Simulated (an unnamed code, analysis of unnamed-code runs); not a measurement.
# V_K under the (111) surface of K2Te: energy against depth, part 2 of 3

How does the energy of V_K change with depth under the (111) face of K2Te? Model: a cell of 36 host atoms with 1 K taken out, a symmetric slab with vacuum.

unnamed code; plane-wave PAW DFT, PBE; a slab with vacuum, neutral defects.

So far. Step 2 (The clean slab): On a dense mesh the slab's energy differs by under 1 meV an atom, so the sampling is kept; the layers are compared at one sampling, where most of this error should cancel, which was not tested. Step 3 (Does the supercell reconstruct?): Atoms end at most 0.01 Å from the small cell's positions, so the small cell's structure is at least a local minimum.

### Step 4. The defect, layer by layer

Level of this step: plane-wave PAW DFT, PBE, periodic cell with vacuum; relaxation of a neutral defect in a slab (unnamed code).

Each layer's defect is relaxed from random displacements. Layer 1 is shown in full.

Input file layer1_M1.relax/input.yaml:

```yaml
crystal:
  lattice:
    - [11.571628, 0.0, 0.0]
    - [5.785814, 10.021324, 0.0]
    - [0.0, 0.0, 25.0]
  atoms:
    - { symbol: K, position: [0.16717005, 0.16626694, 0.35776306] }
    - { symbol: K, position: [0.00031567, -0.00012244, 0.5486498] }
    - { symbol: K, position: [0.333527, 0.33319265, 0.45165754] }
    - { symbol: K, position: [0.16707699, 0.16635907, 0.64252077] }
    - { symbol: K, position: [0.00069352, -0.00056619, 0.26383378] }
    - { symbol: Te, position: [0.00035691, -0.00041195, 0.69228782] }
    - { symbol: Te, position: [0.33387209, 0.33304804, 0.30806503] }
    - { symbol: Te, position: [0.16693938, 0.1665045, 0.50014157] }
    - { symbol: K, position: [0.167102, 0.66658332, 0.35766072] }
    - { symbol: K, position: [0.00029077, 0.49969395, 0.54873314] }
    - { symbol: K, position: [0.33385488, 0.83287231, 0.73600798] }
    - { symbol: K, position: [0.33351969, 0.83325823, 0.45166838] }
    - { symbol: K, position: [0.16686479, 0.66637314, 0.6426037] }
    - { symbol: K, position: [0.00083246, 0.49921083, 0.26407838] }
    - { symbol: Te, position: [0.00048332, 0.4995363, 0.69241752] }
    - { symbol: Te, position: [0.3338198, 0.83309352, 0.30796575] }
    - { symbol: Te, position: [0.16699884, 0.66638554, 0.50015443] }
    - { symbol: K, position: [0.66760943, 0.16587831, 0.35770651] }
    - { symbol: K, position: [0.5005737, -0.00042927, 0.54857537] }
    - { symbol: K, position: [0.83381428, 0.33261053, 0.73627388] }
    - { symbol: K, position: [0.83351097, 0.3333569, 0.45162695] }
    - { symbol: K, position: [0.66676157, 0.1663614, 0.64247391] }
    - { symbol: K, position: [0.50042695, -0.00012817, 0.26423344] }
    - { symbol: Te, position: [0.50046928, -0.0004012, 0.69223991] }
    - { symbol: Te, position: [0.83398288, 0.33282516, 0.30797473] }
    - { symbol: Te, position: [0.6670552, 0.16639947, 0.50007092] }
    - { symbol: K, position: [0.66722484, 0.66639871, 0.35754208] }
    - { symbol: K, position: [0.50026724, 0.49994881, 0.54863833] }
    - { symbol: K, position: [0.83395566, 0.8328881, 0.73633631] }
    - { symbol: K, position: [0.83390464, 0.83295222, 0.4516796] }
    - { symbol: K, position: [0.66725539, 0.66629258, 0.64263546] }
    - { symbol: K, position: [0.50070847, 0.49938254, 0.26432815] }
    - { symbol: Te, position: [0.50040242, 0.49955424, 0.69230214] }
    - { symbol: Te, position: [0.83400382, 0.83283234, 0.30790639] }
    - { symbol: Te, position: [0.66703953, 0.66650144, 0.50011459] }
basis:
  ecutwfc: 420
  xc_grid: 2
hamiltonian:
  xc: pbe
kpoints:
  mp_grid: { grid: [2, 2, 1] }
magnetization:
  spin_polarized: true
  initial_magnetization: 1
  spin_locking: { lock_magnetization: hard }
scf:
  occupations: { method: fermi_dirac, width: 0.01 }
  max_iter: 80
output:
  forces: true
relax:
  f_tol: 0.03
  max_steps: 90
  random_displacement: { amplitude: 0.05, seed: 2743 }
```

Started as:

```bash
> dft run input.yaml --threads 8 --pin off --max-ram 15073MiB --backend cpu --events-out ev --progress --plain --runs-dir out
```

Numbers of over 12 decimals in the logs are rounded to 6 here.

The log of the run:

```text
[...]
Crystal: 35 atoms, lattice volume = 2899.076 Å³
Basis set: ecut = 420 eV, 56585 PW (Γ), exchange–correlation on 160×160×360 points (8 copies of the dense FFT grid, shifted against one another)
Bands: 240, of which v1, the nominal top of the filled ones, is band 200 counted from 1 (199 counted from 0)
Symmetry: 1 space group operations
k-points: 4
[...]
Starting moments: Σ|m| = 1 μB on 35 of 35 sites
[...]
SCF iter   1: F=—  HF=-119170.783547 eV  |F-HF|=—  |Δ(HF+E_count)|=         —  Δρ=7.81e-3 (↑7.81e-3 ↓7.36e-3)  dr2=2.94e1  dr2_m=5.47e-2  M=1.000 μB ∫|m|=1.029 μB  β_m=0.30  ethr=3.10e-3  ⟨swp⟩=7.8  Hψ=8672  notcnv=0  defer=160
[...]
spin=Collinear: Resta preconditioning applied to the charge; magnetization (m = ρ↑ − ρ↓) channel mixes plain (no charge-response kernel on spin).
SCF iter   2: F=—  HF=-119163.439621 eV  |F-HF|=—  |Δ(HF+E_count)|=    7.34e0  Δρ=4.46e-3 (↑4.46e-3 ↓4.35e-3)  dr2=9.24e0  dr2_m=3.58e-2  M=1.000 μB ∫|m|=1.023 μB  β_m=0.47  ethr=3.10e-3  ⟨swp⟩=3.0  Hψ=2610  notcnv=0  defer=262
[...]
SCF iter  25: F=-119161.231187 eV  HF=-119161.231187 eV  |F-HF|=5.12e-8  |Δ(HF+E_count)|=   4.00e-7  Δρ=1.38e-6 (↑1.38e-6 ↓1.37e-6)  dr2=6.70e-7  dr2_m=4.71e-9  M=1.000 μB ∫|m|=1.064 μB  ethr=6.90e-10  ⟨swp⟩=3.0  Hψ=3920  notcnv=0
SCF 1 converged in 25 iterations: F = -119161.231187 eV  dr2 = 6.70e-7
[...]
relax step   1: F+E_penalty+E_count = -119161.23118672 eV  Δ(F+E_penalty+E_count) = +0.000e0 eV  max|allowed force component| = 2.342e-1 eV/Å  Δτ_max = 0.0000 Å  (25 SCF iters, dr2 threshold 2.25e-5 eV, accepted)
[...]
relax step   2: F+E_penalty+E_count = -119161.38216138 eV  Δ(F+E_penalty+E_count) = -1.510e-1 eV  max|allowed force component| = 8.484e-2 eV/Å  Δτ_max = 0.1398 Å  (20 SCF iters, dr2 threshold 3.43e-6 eV, accepted)
[...]
relax step   3: F+E_penalty+E_count = -119161.42807841 eV  Δ(F+E_penalty+E_count) = -4.592e-2 eV  max|allowed force component| = 2.288e-2 eV/Å  Δτ_max = 0.1211 Å  (14 SCF iters, accepted)
SCF converged after 14 iterations
Stability checked in part: among states of this total moment the steps that led to this state did not find it unstable. No probe was made; neither looks for a lower state of another moment (fixed_total_moment; see scf.lower_state_search)
Magnetization: 1.0000 μB (200.0000 up, 199.0000 down)
Absolute magnetization: 1.0642 μB (∫|ρ↑−ρ↓|, with the PAW one-centre terms)
[...]
Per-site moments (μB) at R_I (Å): [(-1.0603651980047714e-5, 1.468346), (2.758534935068556e-5, 1.465835), (1.6354821258282178e-5, 1.465933), [... 32 left out ...]
Free energy (F): -119161.428078 eV
[...]
Internal energy: -119161.421411 eV  (E = F + TS)
E sigma→0 (E₀):  -119161.424744 eV
Entropy (-TS):   -0.006668 eV (-0.191 meV/atom)
Fermi energy:    -0.148661 (↑ 0.865052, ↓ -0.148784) eV
[...]
--- Forces (eV/Å), atoms counted from 1 ---
  atom   1  K     -0.00480282    -0.00298705    -0.00181297
  atom   2  K      0.00325706     0.00238423     0.01742173
  atom   3  K     -0.00102390    -0.00468071    -0.00206406
  atom   4  K      0.00189873     0.00780790     0.00279878
  atom   5  K     -0.00133288    -0.00088888    -0.00182935
  atom   6  Te     0.00171287    -0.00305249     0.00528045
  atom   7  Te    -0.00138122     0.00070071     0.00197482
  atom   8  Te    -0.00239497     0.00402446     0.00252592
  atom   9  K      0.00364850    -0.00126749    -0.00489955
  atom  10  K      0.00764714    -0.00234827     0.00250996
  atom  11  K     -0.00746596    -0.00174985    -0.00472566
  atom  12  K     -0.00695050    -0.00104027    -0.00731653
  atom  13  K     -0.00323565    -0.00049722     0.01008730
  atom  14  K      0.00308263    -0.00198196     0.00334515
[...]
atom  31  K      0.00197062    -0.00090082     0.00722973
  atom  32  K     -0.00265694    -0.00288288     0.00240264
  atom  33  Te     0.02166740     0.00873311    -0.01006022
  atom  34  Te    -0.00471548     0.00119879    -0.00277765
  atom  35  Te     0.00376485     0.00512790    -0.00616449
  max |Σ_I F_I| component: 7.79e-6 eV/Å
--- Relaxed structure (3 steps of the walk, 3 accepted, 0 SCFs on fresh bases) ---
  F+E_penalty+E_count = -119161.42807841 eV   max|allowed force component| = 2.288e-2 eV/Å
  atoms:
    - { symbol: K, position: [0.166894, 0.166746, 0.357974] }
    - { symbol: K, position: [1.0577426446637121e-5, -0.000491, 0.551382] }
    - { symbol: K, position: [0.333389, 0.333391, 0.451944] }
    - { symbol: K, position: [0.173546, 0.172136, 0.646245] }
    - { symbol: K, position: [0.000256, -0.000316, 0.263579] }
    - { symbol: Te, position: [0.000251, -0.000417, 0.693523] }
    - { symbol: Te, position: [0.333345, 0.333265, 0.308389] }
    - { symbol: Te, position: [0.167101, 0.166176, 0.501050] }
    - { symbol: K, position: [0.166559, 0.666442, 0.358210] }
    - { symbol: K, position: [-0.001227, 0.500028, 0.545987] }
    - { symbol: K, position: [0.331265, 0.834709, 0.738918] }
    - { symbol: K, position: [0.331509, 0.834161, 0.451561] }
    - { symbol: K, position: [0.173610, 0.653294, 0.646185] }
    - { symbol: K, position: [0.000256, 0.499687, 0.263706] }
    - { symbol: Te, position: [-0.015390, 0.507368, 0.689076] }
    - { symbol: Te, position: [0.332699, 0.833308, 0.307926] }
    - { symbol: Te, position: [0.167077, 0.666024, 0.501221] }
    - { symbol: K, position: [0.666556, 0.166504, 0.357904] }
    - { symbol: K, position: [0.500860, -0.001643, 0.545861] }
    - { symbol: K, position: [0.835219, 0.330034, 0.738898] }
[...]
- { symbol: Te, position: [0.508130, -0.015639, 0.689123] }
    - { symbol: Te, position: [0.833616, 0.332322, 0.307740] }
    - { symbol: Te, position: [0.666674, 0.166588, 0.500981] }
[...]
- { symbol: K, position: [0.500819, 0.500013, 0.546065] }
    - { symbol: K, position: [0.834644, 0.834235, 0.738824] }
    - { symbol: K, position: [0.834540, 0.834078, 0.451687] }
    - { symbol: K, position: [0.666492, 0.666401, 0.636872] }
    - { symbol: K, position: [0.499706, 0.499882, 0.263757] }
    - { symbol: Te, position: [0.507879, 0.507455, 0.689523] }
    - { symbol: Te, position: [0.834030, 0.833238, 0.308058] }
    - { symbol: Te, position: [0.666779, 0.666004, 0.496954] }
```

Elapsed: 5.7 min, on 8 threads of Arm Neoverse V1, shared host; peak memory 11 GiB; 44 min of CPU time.

Relaxation path:

| step | energy less that of the first step (eV) | largest force component (eV/Å) |
| --- | --- | --- |
| 1 | 0.0000 | 0.2342 |
| 2 | -0.1510 | 0.0848 |
| 3 | -0.1969 | 0.0229 |

The atoms that moved most (Å, from the sites as typed, ahead of the random displacement, the mean shift of all atoms taken out):

| atom | dx | dy | dz | length |
| --- | --- | --- | --- | --- |
| Te15 | -0.135 | 0.078 | -0.082 | 0.177 |
| Te24 | 0.004 | -0.153 | -0.077 | 0.171 |
| Te33 | 0.135 | 0.079 | -0.068 | 0.171 |
| K13 | 0.006 | -0.131 | 0.091 | 0.160 |
| K4 | 0.111 | 0.058 | 0.094 | 0.157 |
| K22 | -0.106 | 0.064 | 0.097 | 0.157 |
| K31 | -0.005 | 0.001 | -0.143 | 0.143 |
| Te35 | -0.003 | -0.005 | -0.078 | 0.078 |

The relaxed structure:

```xyz
35
Lattice="11.5716 0.0000 0.0000 5.7858 10.0213 0.0000 0.0000 0.0000 25.0000" Properties=species:S:1:pos:R:3
K     2.8960    1.6710    8.9494
K    -0.0027   -0.0049   13.7845
K     5.7868    3.3410   11.2986
K     3.0042    1.7250   16.1561
K     0.0011   -0.0032    6.5895
Te    0.0005   -0.0042   17.3381
Te    5.7856    3.3398    7.7097
Te    2.8951    1.6653   12.5262
K     5.7833    6.6786    8.9552
K     2.8789    5.0109   13.6497
K     8.6628    8.3649   18.4730
K     8.6624    8.3594   11.2890
K     5.7888    6.5469   16.1546
K     2.8941    5.0075    6.5927
Te    2.7574    5.0845   17.2269
Te    8.6712    8.3509    7.6982
Te    5.7868    6.6744   12.5305
K     8.6765    1.6686    8.9476
K     5.7863   -0.0165   13.6465
K    11.5744    3.3074   18.4725
K    11.5729    3.3179   11.2858
K     8.5694    1.7313   16.1576
K     5.7875    0.0005    6.6043
Te    5.7894   -0.1567   17.2281
Te   11.5690    3.3303    7.6935
Te    8.6783    1.6694   12.5245
K    11.5717    6.6756    8.9085
K     8.6883    5.0108   13.6516
K    14.4849    8.3601   18.4706
K    14.4828    8.3586   11.2922
K    11.5681    6.6782   15.9218
K     8.6746    5.0095    6.5939
Te    8.8130    5.0854   17.2381
Te   14.4720    8.3501    7.7014
Te   11.5691    6.6742   12.4238
```

Neighbours of the ideal centre at the end:

| atom | distance (Å) |
| --- | --- |
| Te24 | 3.686 |
| Te33 | 3.686 |
| Te15 | 3.694 |
| K22 | 3.921 |
| K13 | 3.925 |
| K4 | 3.926 |
| K11 | 5.778 |
| K29 | 5.782 |
| K20 | 5.786 |
| K28 | 5.819 |
| K19 | 5.823 |
| K10 | 5.825 |

All relaxations:

| layer | depth (Å) | moment (μB) | outcome | structures computed | largest displacement from the input (Å) | time |
| --- | --- | --- | --- | --- | --- | --- |
| 1 | 0.00 | 1 | converged | 3 | 0.18 | 5.7 min |
| 2 | 2.35 | 1 | not converged | 2 | - | 12 min |
| 3 | 4.69 | 1 | converged | 4 | 0.42 | 14 min |

The relaxation ends 5.6 meV an atom lower than the displaced start, with a largest force component of 0.023 eV/Å.

(Part 2 of 3 ends here.)

[Logs are printed without paths, hosts, clocks, repeated set-up lines and the standing remarks that a program may print on its own settings, such as how far it seeks lower states.]

[Hosts, paths, dates, database ids (printed as entryN), source tags and the programs' standing remarks are cut or masked in the printed files.]

[Maps of the electrostatic potential energy from the unnamed code leave out the sawtooth potential of an applied field or a dipole correction, so their vacuum need not be flat.]
